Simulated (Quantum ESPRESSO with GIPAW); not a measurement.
# K2MgF4: what the 19F spectrum says of the structure

A crystal of composition K2MgF4 (one database entry, not always the ambient form) has the 19F spectrum and parameters below, calculated by GIPAW (PBEsol; shifts against CFCl3, scatter of the reference line 7 ppm; spans on the shift scale).

Simulated spectrum: 19F MAS at 100 kHz, 20 T (801.6 MHz), lines broadened by 2 ppm; rigid lattice, with dipolar and J couplings left out. Lines over 1.5 % of the strongest (ppm: area): -169.4: 1.00, -181.8: 1.00.

```csv
line,δ_iso (ppm),relative area,span (ppm),skew
A,-169.4,1,12.9,1.00
B,-181.8,1,1.0,-0.41
```

Q: What surrounds each F site, and how symmetric is it?

A: skew ±1 point to an axis of order three or more. F(1) lies on an axis of order three or more, which demands an axial or isotropic tensor. The structure behind these values (space group I4/mmm; other structures could give like values):

```csv
line,surroundings,neighbours,bonds (Å),site symmetry
A,bound to MgK5,6,2.01 to 2.80,4mm
B,bound to Mg2K4,6,1.98 to 2.77,mmm
```

Wall times in the study that this comes from, which may hold more runs than are used here (PBEsol, K2MgF4, 7 atoms, k-mesh 5×5×5, cutoff 65 Ry), all on 4 MPI ranks of Arm Neoverse V2, shared host:

| program | run | wall time |
| --- | --- | --- |
| Quantum ESPRESSO's pw.x | SCF | 53 s |
| Quantum ESPRESSO's gipaw.x | NMR shieldings | 14 min |

Each time is that of one step. Some steps read the files of earlier runs, which need not all be listed here.

[Banner, clock, file and message-heading lines were taken out of the pw.x and gipaw.x logs.]

[Logs are printed without paths, hosts, clocks, repeated set-up lines and the standing remarks that a program may print on its own settings, such as how far it seeks lower states.]

[Hosts, paths, dates, database ids (printed as entryN), source tags and the programs' standing remarks are cut or masked in the printed files.]

[This study's Quantum ESPRESSO runs used a patched development version (8.0dev).]
